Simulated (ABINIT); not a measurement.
Two runs on KCaF3 (Pm-3m).

```
K Ca F
1.0
     4.48173    0.00000    0.00000
     0.00000    4.48173    0.00000
     0.00000    0.00000    4.48173
K Ca F
1 1 3
Direct
  0.50000 0.50000 0.50000
  0.00000 0.00000 0.00000
  0.00000 0.50000 0.00000
  0.00000 0.00000 0.50000
  0.50000 0.00000 0.00000
```

The cell and positions are those that the Materials Project relaxed with its own functionals (PBE, PBE+U or r2SCAN), kept fixed.

The first (ABINIT, G0W0 on PBEsol, norm-conserving files, 2×2×2 mesh, 79 bands, screening to 106.1 eV, Godby-Needs plasmon pole) moved the gap on the mesh from 6.06 eV to 9.53 eV.

**Question.** What gap does the second give (ABINIT, evGW0 on PBEsol, norm-conserving files, 2×2×2 mesh, 79 bands, screening to 106.1 eV, Godby-Needs plasmon pole, carried to self-consistency)?

10.08 eV, that is +0.55 eV from the first. Updating the levels in G widens the gap a little.

The 2×2×2 mesh is coarse for this cell, which bears on the long-range parts of exchange and screening.

This is the ideal cubic cell; many perovskites, halides above all, are cubic only on average, and local tilts or off-centring can widen the gap.

Measured cost of this study's runs, whether or not they are used above (ABINIT, PBEsol, KCaF3, 5 atoms, cutoff 36 Ha), all on 4 MPI ranks of Intel Xeon Platinum 8259CL at 2.50GHz (Skylake/Cascade Lake), shared host:

| run | k-mesh | bands | screening cutoff | frequencies | runs | wall time |
| --- | --- | --- | --- | --- | --- | --- |
| SCF | 6×6×6 | – | – | – | 1 | 83 s |
| states at fixed density | 2×2×2 | 85 | – | – | 1 | 38 s |
| screening | 2×2×2 | 79 | 3.9 Ha | plasmon pole | 1 | 30 s |
| G0W0 self-energy | 2×2×2 | 79 | 3.9 Ha | plasmon pole | 1 | 19 s |
| evGW0 self-energy, one cycle | 2×2×2 | 79 | 3.9 Ha | plasmon pole | 3 | 55 to 66 s each |

Each time is that of one step. Some steps read the files of earlier runs, which need not all be listed here.

[Paths, hosts, dates, memory and timing lines, banners, echoed tables and standing remarks are left out of the program output.]

[Logs are printed without paths, hosts, clocks, repeated set-up lines and the standing remarks that a program may print on its own settings, such as how far it seeks lower states.]

[Runs of the session that timed out or met a known fault of the program may be left out.]

[Hosts, paths, dates, database ids (printed as entryN), source tags and the programs' standing remarks are cut or masked in the printed files.]

[G0W0 gaps are taken among the corrected bands and points alone; a level outside them can change the order at an edge.]

[Where the unnamed code stands beside ABINIT at settings called matched, ABINIT's density can come from a denser mesh and the files from another edition; pairs whose starting gaps differed by over 0.03 eV were left out, so agreement reads better than it is.]
